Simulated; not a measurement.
# Collinear magnetic orders of Mn3Si, part 2 of 2

Does Mn3Si prefer parallel or opposed moments?

Plane-wave spin-polarised DFT; first run at PBE; each input names its own settings.

So far, largest site moment (μB): step 2 (order 1, typed as ferro +++) 1.73; step 3 (start 2: antiferro q=(0,0,1/2) +−−+−+) 1.71; step 4 (run 3 (antiferro q=(1/2,1/2,1/2) +−+−+−)) 1.45; step 5 (run 4 (antiferro q=(1/2,1/2,0) +−+−+−)) 1.44.

In doubt: couplings from runs with rigid moments are approximate, which bears on exchange couplings and what follows from them.

## (6) Start 5: antiferro q=(0,0,1/2) +−−++−

Level of this step: PBE; plane-wave spin-polarised DFT, collinear, default PAW files, self-consistent single point.

The cell is doubled to 8 atoms to hold this order.

Contents of input.yaml:

```yaml
crystal:
  lattice:
    - [2.791201, 0.0, 0.0]
    - [0.0, 2.791201, 0.0]
    - [0.0, 0.0, 11.368668]
  atoms:
    - { symbol: Mn, position: [0.0, 0.0, 0.3732755], spin: 3.5 }
    - { symbol: Mn, position: [0.0, 0.0, 0.8732755], spin: -3.5 }
    - { symbol: Mn, position: [0.0, 0.0, 0.1267245], spin: -3.5 }
    - { symbol: Mn, position: [0.0, 0.0, 0.6267245], spin: 3.5 }
    - { symbol: Mn, position: [0.5, 0.5, 0.0], spin: 3.5 }
    - { symbol: Mn, position: [0.5, 0.5, 0.5], spin: -3.5 }
    - { symbol: Si, position: [0.5, 0.5, 0.25] }
    - { symbol: Si, position: [0.5, 0.5, 0.75] }
magnetization:
  spin_polarized: true
kpoints:
  mp_grid: { grid: [14, 14, 4] }
hamiltonian:
  xc: pbe
scf:
  occupations: { method: fermi_dirac, width: 0.15 }
  lower_state_search: "off"
checkpoint:
  write: ground.run
  compress: false
  write_wavefunctions: false
  write_every: 100000
```

Run with:

```
$ dft run input.yaml --threads 2 --pin off --max-ram 5120MiB --backend cpu --events-out ev --progress --plain --runs-dir out
```

Numbers of over 12 decimals in the logs are rounded to 6 here.

What it wrote:

```text
[...]
Crystal: 8 atoms, lattice volume = 88.571 Å³
Basis set: ecut = 420 eV, 1753 PW (Γ)
Bands: 73, of which v1, the nominal top of the filled ones, is band 49 counted from 1 (48 counted from 0)
Symmetry: 16 space group operations
[...]
k-points: 108 of 784
[...]
Starting moments: Σ|m| = 21 μB on 6 of 8 sites
[...]
Per-site moments (μB) at R_I (Å): [(0.296058, 0.998518), (-0.296058, 0.998518), (-0.296058, 0.998518), (0.296058, 0.998518), (1.706457, 1.007969), (-1.706457, 1.007969), (3.336474388578199e-17, 0.998518), (7.463837905253963e-17, 0.998518)]
Free energy (F): -24666.655853 eV
[...]
Internal energy: -24666.104804 eV  (E = F + TS)
E sigma→0 (E₀):  -24666.380329 eV
Entropy (-TS):   -0.551049 eV (-68.881 meV/atom)
Fermi energy:    18.422197 eV
[...]
[key lines of the parts left out:]
SCF converged after 17 iterations
Magnetization: 0.0000 μB (49.0000 up, 49.0000 down)
```

Elapsed: 26 s, on 2 threads of Arm Neoverse V2, shared host; peak memory 1.1 GiB; 52 s of CPU time.

The run ends antiferromagnetic, with moments up to 1.71 μB, 0.475 meV an atom below the first run in free energy.

## (7) Run 6 (antiferro q=(0,1/2,0) +−+−+−)

This order needs a doubled cell of 8 atoms.

This run holds the same structure in another cell (b 2.791 → 5.582 Å, c 11.369 → 5.684 Å).

input.yaml, the sections that differ from step 6:

```yaml
crystal:
  lattice:
    - [2.791201, 0.0, 0.0]
    - [0.0, 5.582402, 0.0]
    - [0.0, 0.0, 5.684334]
  atoms:
    - { symbol: Mn, position: [0.0, 0.0, 0.746551], spin: 3.5 }
    - { symbol: Mn, position: [0.0, 0.5, 0.746551], spin: -3.5 }
    - { symbol: Mn, position: [0.0, 0.0, 0.253449], spin: 3.5 }
    - { symbol: Mn, position: [0.0, 0.5, 0.253449], spin: -3.5 }
    - { symbol: Mn, position: [0.5, 0.25, 0.0], spin: 3.5 }
    - { symbol: Mn, position: [0.5, 0.75, 0.0], spin: -3.5 }
    - { symbol: Si, position: [0.5, 0.25, 0.5] }
    - { symbol: Si, position: [0.5, 0.75, 0.5] }
kpoints:
  mp_grid: { grid: [14, 7, 8] }
# magnetization, hamiltonian, scf, checkpoint: as in step 6
```

What it wrote:

```text
[...]
Crystal: 8 atoms, lattice volume = 88.571 Å³
Basis set: ecut = 420 eV, 1737 PW (Γ)
Bands: 73, of which v1, the nominal top of the filled ones, is band 49 counted from 1 (48 counted from 0)
Symmetry: 4 space group operations
[...]
k-points: 160 of 784 (time reversal used)
[...]
Starting moments: Σ|m| = 21 μB on 6 of 8 sites
[...]
Free energy (F): -24666.669852 eV
[...]
Internal energy: -24666.080743 eV  (E = F + TS)
E sigma→0 (E₀):  -24666.375298 eV
Entropy (-TS):   -0.589109 eV (-73.639 meV/atom)
Fermi energy:    18.367208 eV
[...]
[key lines of the parts left out:]
SCF converged after 17 iterations
Magnetization: 0.0000 μB (49.0000 up, 49.0000 down)
```

Run time: 75 s. Hardware: 2 threads; peak memory 1.3 GiB.

The run ends antiferromagnetic, with moments up to 1.44 μB; some typed moments fell under 0.15 μB, 2.22 meV an atom below the first run in free energy.

## (8) Ranking

Lowest of the starts tried; no proof of the ground state; magnetic atoms are those with over 0.22 μB in the lowest state with moments; «order kept» is no where a typed moment turned over or fell under 0.15 μB. Ranking, by row:

```
                     typed order        final state  order kept  energy over the lowest (meV an atom)  energy (meV a magnetic atom)  largest moment (μB)  net moment (μB a cell)  atoms
    antiferro q=(0,1/2,0) +-+-+-  antiferromagnetic          no                                     0                             0                1.444                       0      8
    antiferro q=(0,0,1/2) +--++-  antiferromagnetic         yes                                  1.75                             7                1.706                       0      8
    antiferro q=(0,0,1/2) +--+-+  antiferromagnetic          no                                  1.75                             7                1.706                       0      8
                       ferro +++      ferrimagnetic          no                                 2.225                           8.9                1.725                   1.121      4
antiferro q=(1/2,1/2,1/2) +-+-+-  antiferromagnetic          no                                 2.367                         9.467                1.448                       0      8
  antiferro q=(1/2,1/2,0) +-+-+-  antiferromagnetic          no                                 3.313                         13.25                1.436                       0      8
```

## (9) Summary of results

| Item | Value |
| --- | --- |
| lowest state found | antiferromagnetic (typed antiferro q=(0,1/2,0) +−+−+−) |
| largest site moment in that state | 1.44 μB |
| net moment a cell in that state | 0 μB |
| next state | antiferromagnetic, 7.00 meV a magnetic atom higher |

Of the runs that finished, the antiferromagnetic state from the start «antiferro q=(0,1/2,0) +−+−+−» lies lowest, with moments up to 1.44 μB, 7.0 meV a magnetic atom below the next, another antiferromagnetic state. 5 of 6 starts lost or turned typed moments, so their energies belong to the state reached, not the one typed. A coupling run on the lowest state with moments reads a negative rotation (-8.2 meV a cell at q = (-0.50, 0.00, -0.50) of its cell, a point of a coarse mesh), so another order, collinear or not, may lie lower; for orders in the ranking the self-consistent energies outweigh this reading. The smearing matters: by the energies extrapolated to zero width, «antiferro q=(0,0,1/2) +−−++−» would come first. These are free energies at a smearing of 0.15 eV; extrapolated to zero width the step to the next state is -2.52 meV a magnetic atom.

What this leaves open: The k meshes of the cells are not all equivalent, which blurs small differences. Only free energies at a smearing of 0.15 eV are compared; with states at the Fermi level the differences shift at zero width. Only 5 distinct collinear end states were compared; further patterns, canted and longer-period orders are not in the ranking. The cell is a computed entry of a database, at its computed volume; whether it is the phase that this substance takes at low temperature was not checked, so the results belong to this structure alone. The program's own search for lower states was off in the run that this rests on.

[Logs and program files are shortened in this print: banners, set-up blocks, solver, clock and traceback lines can be left out without a mark of their own.]

[Logs are printed without paths, hosts, clocks, repeated set-up lines and the standing remarks that a program may print on its own settings, such as how far it seeks lower states.]

[Hosts, paths, dates, database ids (printed as entryN), source tags and the programs' standing remarks are cut or masked in the printed files.]

[Where a cell is said to come from a database of computed structures, the database is the Materials Project.]
